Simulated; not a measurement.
# V_O (site 2) (+1) in a 64-atom cell of LiLaO2 (P2_1/c), part 2 of 2

Aim: the structure, spin and electronic states of V_O (site 2) in LiLaO2 (P2_1/c) with charge +1. The model is a cell of 64 host atoms with 1 O taken out.

Plane-wave PAW DFT, PBEsol; relaxation and single points of a defect supercell at fixed charge in a uniform background.

So far: The structure; Relaxing the atoms, PBEsol.

## 3. Single point

Level of this step: plane-wave PAW DFT, PBEsol; single point of a charged defect supercell on the structure relaxed with PBEsol.

Defect states can disperse in a cell of this size, so the energy is taken again at a 2×2×2 shifted mesh, on the relaxed structure. This run also reports how far each state near the gap is spread, and the spin density at the nuclei.

The sampling is now a 2×2×2 shifted mesh.

The input, qp1_M1.point/input.yaml:

```yaml
crystal:
  checkpoint: "../qp1_M1.relax.run"
  host: checkpoint
total_charge: 1
basis:
  ecutwfc: 420
  xc_grid: 2
hamiltonian:
  xc: pbesol
kpoints:
  mp_grid: { grid: [2, 2, 2], shift: [0.5, 0.5, 0.5] }
magnetization:
  spin_polarized: true
  initial_magnetization: 1
  spin_locking: { lock_magnetization: hard }
scf:
  occupations: { method: fermi_dirac, width: 0.01 }
  max_iter: 80
output:
  forces: true
  eigenvalues: true
  charged_corrections:
    epsilon: [4.5, 4.58, 4.51]
    static_epsilon: [[20.94, 0.0, 1.74], [0.0, 19.87, 0.0], [1.74, 0.0, 23.55]]
    defect_position: [0.387811, 0.302505, 0.175212]
  eigenstates: { localisation: true }
  populations: true
  efg: {}
  band_densities: [{ bands: [v1, v1] }, { bands: [c1, c1] }]
  write_density: true
  write_potential: true
  volumetric_format: npy
checkpoint:
  read: "../qp1_M1.relax.run"
  write: "../qp1_M1.point.run"
  compress: false
  write_wavefunctions: false
  write_every: 100000
```

On the command line:

```
> dft run input.yaml --threads 4 --pin off --max-ram 7536MiB --backend cpu --events-out ev --progress --plain --runs-dir out
```

Numbers of over 12 decimals in the logs are rounded to 6 here.

What it wrote:

```text
[...]
crystal.checkpoint: the structure is that of <dir>, a `relax` run, at its step 8: its result, under pbesol at a charge of 1 e; 63 atoms read, 0 with a starting moment; crystal.structure_sha256 for this input is
La: projections on atomic orbitals take those of the free atom [Kr 4d10] 4f0 5s2 5p6 5d1 6s2, of charge +0.00 (hamiltonian.pseudopotentials.projection_atoms); the dataset's partial waves leave at most 1.9e-5 of an orbital's norm unspanned inside its sphere
La: output.efg is read without spin–orbit coupling, which moves field gradients at and beside such atoms by some per cent and up to a factor of two; PAW files take it under magnetization.noncollinear and magnetization.spin_orbit
[...]
Crystal: 63 atoms, lattice volume = 819.245 Å³
Basis set: ecut = 420 eV, 16015 PW (Γ), exchange–correlation on 150×128×150 points (8 copies of the dense FFT grid, shifted against one another)
Bands: 268, of which v1, the nominal top of the filled ones, is band 205 counted from 1 (204 counted from 0)
Symmetry: 1 space group operations
[...]
k-points: 4 of 8 (time reversal used)
[...]
Starting moments: Σ|m| = 1 μB on 63 of 63 sites; this step starts from the density that it was given
[...]
SCF iter   7: F=-119323.543057 eV  HF=-119323.543057 eV  |F-HF|=3.93e-10  |Δ(HF+E_count)|=   1.80e-9  Δρ=2.65e-7 (↑2.65e-7 ↓2.55e-7)  dr2=2.12e-9  dr2_m=1.47e-10  M=1.000 μB ∫|m|=1.035 μB  ethr=5.96e-12  ⟨swp⟩=7.5  Hψ=10577  notcnv=0
SCF 1 converged in 7 iterations: F = -119323.543057 eV  dr2 = 2.12e-9
[...]
SCF converged after 7 iterations
Stability checked in part: among states of this total moment the steps that led to this state did not find it unstable. No probe was made; neither looks for a lower state of another moment (fixed_total_moment; see scf.lower_state_search)
Magnetization: 1.0000 μB (205.0000 up, 204.0000 down)
Absolute magnetization: 1.0350 μB (∫|ρ↑−ρ↓|, with the PAW one-centre terms)
[...]
Per-site moments (μB) at R_I (Å): [(0.00812976, 0.764931), (2.6784327571296175e-5, 0.787024), (9.456416427053452e-5, 0.790768), [... 60 left out ...]
Free energy (F): -119323.543057 eV
[...]
Internal energy: -119323.543057 eV  (E = F + TS)
E sigma→0 (E₀):  -119323.543057 eV
Fermi energy:    11.490991 (↑ 11.614093, ↓ 10.285267) eV
[...]
--- Forces (eV/Å), atoms counted from 1 ---
  atom   1  Li     0.00209409     0.00401049    -0.00271856
  atom   2  Li     0.00476060    -0.00167594    -0.00090641
  [... 11 atoms left out ...]
  atom  14  Li     0.00123844     0.00499196    -0.00443094
  [... 3 atoms left out ...]
  atom  18  La    -0.00037075    -0.00002906    -0.00880550
  [... 2 atoms left out ...]
  atom  21  La     0.00326979    -0.02051673     0.00193715
  [... 6 atoms left out ...]
  atom  28  La    -0.00605760     0.01183816     0.01574530
  atom  29  La    -0.00922981    -0.01342190     0.00678849
  [... 3 atoms left out ...]
  atom  33  O      0.00777035    -0.00095065     0.02003451
  [... 2 atoms left out ...]
  atom  36  O      0.00299282     0.00515133    -0.01419076
  [... 14 atoms left out ...]
  atom  51  O     -0.00997960     0.00495465    -0.00652020
  [... 9 atoms left out ...]
  atom  61  O      0.00671342     0.00999085     0.00023971
  [... 2 atoms left out ...]
  max |Σ_I F_I| component: 9.72e-6 eV/Å
--- PAW observables at the nuclei: V_zz in 10²¹ V/m², potentials from the cell's mean, atoms counted from 1 ---
  atom   1  Li V_zz =    +0.228561   η = 0.6681   by run symmetry: allowed
            electrostatic potential = -174.208528 V   contact ρ = 93.175086 e/Å³   contact ρ_s (e/Å³): all electrons +0.076992, valence +0.074579
  [... 24 lines on atoms farther from the defect left out ...]
  atom  14  Li V_zz =    +0.165676   η = 0.9532   by run symmetry: allowed
[...]
atom  18  La V_zz =    +8.212582   η = 0.5801   by run symmetry: allowed
[...]
atom  21  La V_zz =   +15.198359   η = 0.6147   by run symmetry: allowed
[...]
atom  28  La V_zz =   +14.148485   η = 0.9385   by run symmetry: allowed
[...]
atom  29  La V_zz =   +19.456112   η = 0.4420   by run symmetry: allowed
[...]
atom  33  O  V_zz =    +0.447796   η = 0.7525   by run symmetry: allowed
[...]
atom  36  O  V_zz =    +0.925895   η = 0.6432   by run symmetry: allowed
[...]
atom  51  O  V_zz =    +1.763177   η = 0.6283   by run symmetry: allowed
[...]
atom  61  O  V_zz =    +1.876090   η = 0.7798   by run symmetry: allowed
[...]
--- Charged-cell corrections in eV (Makov–Payne, q = +1.000 e, ε = [4.500, 4.580, 4.510] of the electrons, [[20.940, 0.000, 1.740], [0.000, 19.870, 0.000], [1.740, 0.000, 23.550]] with the ions) ---
[...]
F Makov-Payne    = n/a  (the rows are of the electrons' constant alone; dft place-levels tells what screens the charge)
[...]
--- Band table (eV; the first three rows and the last of 8) ---
[...]
[... further k-points left out ...]
--- Löwdin populations: 63 sites ---
  site symbol       q [e]    m [muB]
     0     Li      2.2885     0.0536
     1     Li      2.2543     0.0005
  [... 11 atoms left out ...]
    13     Li      2.2714     0.0157
  [... 3 atoms left out ...]
    17     La     10.3048     0.2075
  [... 2 atoms left out ...]
    20     La     10.2645     0.1672
  [... 6 atoms left out ...]
    27     La     10.2752     0.1912
    28     La     10.2856     0.2020
  [... 3 atoms left out ...]
    32      O      6.6784     0.0031
  [... 2 atoms left out ...]
    35      O      6.6657    -0.0008
  [... 14 atoms left out ...]
    50      O      6.7130     0.0090
  [... 9 atoms left out ...]
    60      O      6.7185    -0.0011
  [... 2 atoms left out ...]
  spilling = 0.004494 (of n_electrons = 409.000000)
--- Band densities, each state counted as filled ---
  window                                       electrons  max residual (eV)  cut levels
  bands: [v1, v1]                    1.000000 + 1.000000             4.2e-4           0
  bands: [c1, c1]                    1.000000 + 1.000000             2.9e-4           0
```

It took 2.6 min on 4 threads of Intel Xeon Platinum 8259CL at 2.50GHz (Skylake/Cascade Lake), shared host; peak memory 4.8 GiB.

Reading the cycles: dr2 is the Hartree energy of the density residual (eV), the measure of convergence; HF is the Harris–Foulkes estimate of the energy, which meets the free energy F at convergence.

Under PBEsol at a 2×2×2 shifted mesh the largest force component on this structure is 0.02 eV/Å.

From eigenstates.tsv, first k-point; energies on the run's zero. The participation number counts the atoms that a state is spread over, of 63; bands count from 0.

```csv
spin,band,energy (eV),occupation,participation,largest share on,share
down,198,8.238,1.00,29.4,O44,0.06
down,199,8.258,1.00,30.7,O39,0.07
down,200,8.293,1.00,30.9,O45,0.06
down,201,8.312,1.00,30.5,O53,0.07
down,202,8.410,1.00,29.8,O39,0.06
down,203,8.441,1.00,29.3,O38,0.06
down,204,12.073,0.00,11.5,La29,0.15
down,205,12.529,0.00,30.5,La18,0.08
down,206,12.610,0.00,35.4,La29,0.08
down,207,12.626,0.00,39.1,La29,0.05
down,208,12.668,0.00,36.7,La17,0.07
up,199,8.254,1.00,30.7,O39,0.07
up,200,8.290,1.00,30.7,O54,0.06
up,201,8.308,1.00,30.7,O53,0.07
up,202,8.406,1.00,29.9,O39,0.06
up,203,8.438,1.00,29.2,O38,0.06
up,204,10.950,1.00,10.2,La29,0.15
up,205,12.356,0.00,19.3,La18,0.11
up,206,12.486,0.00,17.4,La29,0.17
up,207,12.605,0.00,37.2,La19,0.07
up,208,12.652,0.00,37.4,La17,0.06
up,209,12.714,0.00,35.6,La28,0.06
```

Under PBEsol at the first k-point of a 2×2×2 shifted mesh, the highest filled state is spin up, spread over 10 of 63 atoms, and the lowest empty one, 1.12 eV above it, is spin down, spread over 12 of 63 atoms.

Löwdin populations of the atoms near the centre, and their excess over far atoms of the same element, which can also hold differences between inequivalent host sites (the log counts sites from 0):

```csv
atom,distance from the centre (Å),electrons,excess
Li1,2.31,2.289,0.033
La29,2.57,10.286,0.067
La18,2.57,10.305,0.086
La21,2.59,10.264,0.046
La28,2.61,10.275,0.056
Li14,2.65,2.271,0.015
O33,2.84,6.678,-0.008
O36,2.87,6.666,-0.021
```

The atoms' spheres hold 0.19 of the 1 μB, none over 0.04 μB.

Isotropic hyperfine couplings from the contact spin densities (Fermi contact term with core polarisation, no dipolar part), the largest:

```csv
atom,isotope,distance from the centre (Å),contact spin density (e/Å³),A (MHz)
La29,139La,2.57,2.75,259.0
La21,139La,2.59,2.02,190.2
La18,139La,2.57,2.01,189.3
La28,139La,2.61,1.98,186.3
Li1,7Li,2.31,0.0770,19.8
La20,139La,5.21,0.112,10.6
La19,139La,4.77,0.0893,8.4
O58,17O,4.86,0.0913,-8.2
O51,17O,3.00,0.0691,-6.2
La23,139La,4.38,0.0641,6.0
```

Spin density in the ac plane at fractional y = 0.303, through the centre, with atoms of Li and La and O within 0.45 Å of it.

Values in e/Å³, 13 rows by 16 columns, each cell a mean:
```
0.001 0.000 0.000 0.000 0.001 0.004 0.012 0.010 0.002 0.000 0.000 0.000 0.000 0.001 0.001 0.000
0.000 0.000 0.000 0.000 0.000 0.001 0.009 0.012 0.003 0.000 0.000 0.000 0.000 0.000 0.000 0.000
0.000 0.000 0.000 0.000 0.000 0.001 0.002 0.002 0.001 0.000 0.000 0.000 0.000 0.000 0.000 0.000
0.000 0.000 0.000 0.000 0.000 0.000 0.000 0.000 0.000 0.000 0.000 0.000 0.000 0.000 0.000 0.000
0.000 0.000 0.000 0.000 0.000 0.000 0.000 0.000 0.000 0.000 0.000 0.000 0.000 0.000 0.000 0.000
0.000 0.000 0.000 0.000 0.000 0.000 0.000 0.001 0.000 0.000 0.000 0.000 0.000 0.000 0.000 0.000
0.000 0.000 0.000 0.000 0.000 0.000 0.000 0.001 0.000 0.000 0.000 0.000 0.000 0.000 0.000 0.000
0.000 0.000 0.000 0.000 0.001 0.001 0.001 0.004 0.003 0.000 0.000 0.000 0.000 0.000 0.000 0.000
0.000 0.000 0.000 0.000 0.002 0.007 0.017 0.019 0.010 0.001 0.001 0.000 0.000 0.000 0.000 0.000
0.000 0.000 0.000 0.000 0.008 0.031 0.048 0.047 0.026 0.004 0.000 0.000 0.000 0.000 0.000 0.000
0.000 0.000 0.002 0.003 0.027 0.055 0.067 0.056 0.026 0.005 0.001 0.000 0.000 0.000 0.000 0.000
0.001 0.003 0.011 0.006 0.033 0.051 0.054 0.031 0.008 0.001 0.000 0.000 0.000 0.000 0.000 0.001
0.001 0.004 0.009 0.003 0.014 0.020 0.014 0.009 0.002 0.000 0.000 0.000 0.000 0.001 0.006 0.010
```
Columns run along a (11.0 Å), rows up along c (11.0 Å). Atoms in or near the plane, at fractional coordinates: Li at (0.32, 0.35), Li at (0.84, 0.85), La at (0.11, 0.06), La at (0.61, 0.56), La at (0.39, 0.93), La at (0.88, 0.43), O at (0.89, 0.67), O at (0.41, 0.53), O at (0.92, 0.03).

Electrostatic potential energy in the ac plane at fractional y = 0.303, through the centre, with atoms of Li and La and O within 0.45 Å of it. With pseudopotentials it is smooth inside the atoms' cores, unlike the true potential.

Ten even steps from '_' (-34 eV) to '@' (14 eV), each cell a mean:
```
@@%%####%%@@@@@@@@%%++..______--##@@@@@@@@@@@@@@@@@@%%====##@@
@@@@@@@@@@@@@@@@@@##==______..**%%@@@@@@@@@@@@@@@@@@@@@@@@@@@@
@@@@@@@@@@%%@@@@@@##++::::--**%%@@@@@@@@@@@@@@@@%%##**##@@@@@@
@@@@@@@@%%@@@@@@@@%%######%%%%@@@@@@@@@@@@@@@@@@**----**%%@@@@
@@@@@@@@@@@@@@@@@@@@@@@@@@@@@@@@@@@@@@@@@@@@@@%%++==++%%@@@@@@
@@@@%%@@@@@@@@@@@@@@@@@@@@@@@@@@@@@@@@@@@@@@@@%%%%%%@@@@@@@@@@
@@@@@@@@@@@@@@@@@@@@@@@@@@@@@@@@@@@@@@@@%%%%%%%%@@@@%%==--++@@
@@@@@@@@@@@@@@@@@@@@@@@@@@@@@@@@@@@@%%**++==**%%@@%%::____++@@
@@@@@@@@@@@@@@@@@@@@@@@@@@@@@@@@@@##==..____--##@@%%--..==%%@@
@@@@@@@@@@@@@@@@@@@@@@@@%%####@@%%++________--##@@@@%%%%%%%%%%
##%%@@@@@@@@@@@@@@@@@@**..__--%%##==______::**%%@@@@%%##**++**
**%%@@@@@@@@%%%%@@@@%%--____++@@%%**----==##%%@@@@%%**::____::
**%%@@@@@@@@@@@@@@@@@@**==##@@@@@@%%##%%%%@@@@@@%%##::______..
%%@@@@@@@@@@@@@@@@@@%%%%@@@@@@@@@@@@@@@@@@@@@@@@%%**..____..++
@@@@@@@@@@@@@@@@%%++==**%%@@@@@@@@@@@@@@%%@@@@@@%%**==----**%%
@@@@@@@@@@@@@@@@**::::++%%@@@@@@@@@@@@@@%%@@@@@@@@%%####%%%%@@
@@@@@@@@@@@@@@%%**==++%%@@@@@@@@@@@@@@@@@@@@@@@@@@@@@@@@@@@@@@
@@@@@@@@@@@@@@@@%%%%@@@@@@@@@@@@@@@@@@@@@@@@@@@@@@@@@@@@@@@@@@
@@@@@@@@@@%%%%%%%%@@@@@@@@@@@@@@@@@@@@@@@@@@@@@@@@@@@@@@@@@@@@
@@@@%%##++==++##%%@@@@@@@@@@@@@@@@@@@@@@@@@@@@@@@@@@@@@@@@@@@@
@@%%**::____..++%%@@@@@@@@@@@@@@@@@@@@@@@@@@@@@@@@@@@@@@@@@@@@
%%**::__..__..**%%@@@@@@@@@@%%%%@@@@@@@@@@@@@@@@@@@@@@@@%%##%%
%%++..____..==##@@@@@@%%##****##%%@@@@@@@@@@@@@@@@@@@@++....**
%%**==::--**%%@@@@@@%%++::__..==##@@@@@@@@@@@@@@@@@@##..__..##
```
Columns run along a (11.0 Å; values clipped at the 3rd and 97th percentile), rows up along c (11.0 Å). Atoms in or near the plane, at fractional coordinates: Li at (0.32, 0.35), Li at (0.84, 0.85), La at (0.11, 0.06), La at (0.61, 0.56), La at (0.39, 0.93), La at (0.88, 0.43), O at (0.89, 0.67), O at (0.41, 0.53), O at (0.92, 0.03).

Valence density in the ac plane at fractional y = 0.303, through the centre, with atoms of Li and La and O within 0.45 Å of it. It is the smooth field of the valence electrons, not physical close to the nuclei.

Ten steps, logarithmic in the rise over the least value, from '_' (0.0 e/Å³) to '@' (6.5 e/Å³), each cell a mean:
```
::::------::::::..::++**######**--::------::......--++####**--
____..::--====--::--++**####**++::..........____..::--==--::..
____::--++++==--::--++******==::________......__..==++--..____
__..::==++++==::::::--====--..________..::::....++@@%%++______
....::------::..::::--::....________..------::::++%%**::......
::..::::::......::--::::..________..::------::....::::======--
::......____....::::::..__________..::------::....--++%%%%##==
..__________........______________..--==++++==----++%%@@@@##==
..______........______..::::--::::--++********==--++%%@@##++::
........::--::::......--++****==--++**######++----==++++==--::
--::::--====--::..::--**%%@@%%++==++**##****==::..::--==++++==
==----======--::..::++%%@@@@##==--==++**++==::....::==********
==::::----::::....::++####**==::..::------::::..::==**######**
--............__..::--==--::..____..::----==--::--++**####**++
________..........**##++..________..--==++++--::::==++**++==::
______..::::::::++@@@@**__________::--==++==--::::--------..__
____..::------::==##**..________..::------::..::::--::::..____
__..::------::......____________....::::......::----::..______
__....::----::::..__________________________..::::::..________
__..::==++++++--::..____....________________........__________
::::==****##**++::..____....____________........______..::::::
--==**##**##**==::____....::::....__..::----::......::==++**++
==++**####**++--..__..::--======::::--======--::..::==##@@%%##
====++****==--..__..--++******++--::--======--::::--**@@@@%%**
```
Columns run along a (11.0 Å), rows up along c (11.0 Å). Atoms in or near the plane, at fractional coordinates: Li at (0.32, 0.35), Li at (0.84, 0.85), La at (0.11, 0.06), La at (0.61, 0.56), La at (0.39, 0.93), La at (0.88, 0.43), O at (0.89, 0.67), O at (0.41, 0.53), O at (0.92, 0.03).

From the caveats of place-levels on the PBEsol run of this state at a 2×2×2 shifted mesh, each cut to its opening words:

- charge +1 (1 μB): its displacements don't fall off away from the defect: farther atoms stand 0.039 Å off the host's places

## 4. Results

| Property | Result |
| --- | --- |
| charge | +1 |
| total moment | 1.00 μB, locked in the input |
| energy gained in the first finished relaxation of this state as set up | 1.34 eV, from the randomly displaced start |
| largest displacement from the ideal sites | 0.55 Å |
| atoms nearest to the centre | Li 2.31, La 2.57, La 2.57, La 2.59, La 2.61, Li 2.65 Å |
| correction by place-levels, image charge and alignment (PBEsol) | -0.01 eV |
| highest filled state at the first k-point | spin up, spread over 10 of 63 atoms |
| lowest empty state at the first k-point | 1.12 eV above it, spin down, spread over 12 of 63 atoms |
| largest contact hyperfine coupling | 259 MHz (139La, La29) |

What this shows: At charge +1 the cell relaxes by 1.34 eV from its start (a figure that depends in part on that start) in its first finished relaxation; after the last one (PBEsol) atoms stand up to 0.55 Å from the ideal sites; at the first k-point the highest filled state is spread over 10 of 63 atoms and the lowest empty one lies 1.12 eV above it. place-levels (PBEsol) holds charge +1 at 1 μB, and puts (+2/+1) at 2.18 eV and (+1/0) at 3.11 eV above the valence top, with a gap of 3.74 eV. The energy fell by 1.342 eV from the randomly displaced start; against the sites as typed, Li14 ends farthest off, by 0.55 Å, once the mean shift is taken out. Against a neutral run at the same places, place-levels reads the difference in charge as narrow (1.42 Å where it is widest against the cell, wide from 1.45 Å); the carrier so read can be that of either run. Keep in mind: PBEsol makes the gap too small and tends to spread out bound carriers; spin–orbit coupling, which can matter with heavy atoms, is left out.

[Logs are printed without paths, hosts, clocks, repeated set-up lines and the standing remarks that a program may print on its own settings, such as how far it seeks lower states.]

[Hosts, paths, dates, database ids (printed as entryN), source tags and the programs' standing remarks are cut or masked in the printed files.]

[A defect's name tells the site on which it was built; relaxed atoms can leave that site.]

[For some hosts the program warned that the k-mesh of the response run may be too coarse for force constants and the static dielectric constant; such warnings are not shown here.]
